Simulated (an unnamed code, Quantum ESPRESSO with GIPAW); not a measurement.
# Al2O3: working out the 17O quadrupolar coupling

A plane-wave PAW calculation (PBEsol, the unnamed code) gives this electric field gradient, in 10²¹ V/m² and Cartesian axes, at one O site of Al2O3 (atom 4; bound to Al6; site symmetry -6m2):

```
      0.6315        0.0000        0.0000
      0.0000        0.6315        0.0000
      0.0000        0.0000       -1.2630
```

17O has spin 5/2, Q = -0.02558 barn and |γ|/2π = 5.7742 MHz/T. The cell is the P-6m2 form of a database entry, atoms relaxed, static and at 0 K. 

**Task.** Find C_Q, η_Q and ν_Q, and the shift and width of the central transition under fast MAS at 18.8 T and 20 T.

1. The tensor is symmetric and traceless. Its eigenvalues, ordered by size, are V_xx = 0.6315, V_yy = 0.6315 and V_zz = -1.2630.

2. η_Q = (V_xx − V_yy)/V_zz = 0.000.

3. C_Q = eQV_zz/h. One unit of 10²¹ V/m² with one barn gives 24.18 MHz, so C_Q = 24.18 × −0.02558 × −1.2630 = 0.781 MHz. A spectrum shows its size, not its sign.

4. ν_Q = 3C_Q/[2I(2I−1)] = 0.117 MHz in size, and P_Q = |C_Q|√(1 + η²/3) = 0.781 MHz.

5. The resonances lie at ν0 = 108.56 and 115.48 MHz, so ν_Q/ν0 is 0.001 at most and second order holds. The centre of gravity moves by δ_Q = −(3/40)(P_Q/ν0)² F × 10⁶ ppm, with F = [I(I+1) − 3/4]/[I²(2I−1)²] = 0.08: -0.311 ppm at 18.8 T and -0.275 ppm at 20 T.

6. Summing the second-order term over orientations gives a full width of 0.666 ppm (0.072 kHz) and 0.588 ppm (0.068 kHz). In ppm both fall as 1/B²: (18.8/20)² = 0.884. The spinning rate must pass the static width for this shape to show cleanly.

The run (unnamed code, SCF and fields at the nuclei, PBEsol, Al2O3, 5 atoms, k-mesh 7×7×2, cutoff 420 eV) took 0.31 s on 4 threads of AMD EPYC 9R45 (Zen 5), shared host.

[Banner, clock, file and message-heading lines were taken out of the pw.x and gipaw.x logs.]

[Logs are printed without paths, hosts, clocks, repeated set-up lines and the standing remarks that a program may print on its own settings, such as how far it seeks lower states.]

[Hosts, paths, dates, database ids (printed as entryN), source tags and the programs' standing remarks are cut or masked in the printed files.]

[This study's Quantum ESPRESSO runs used a patched development version (8.0dev).]
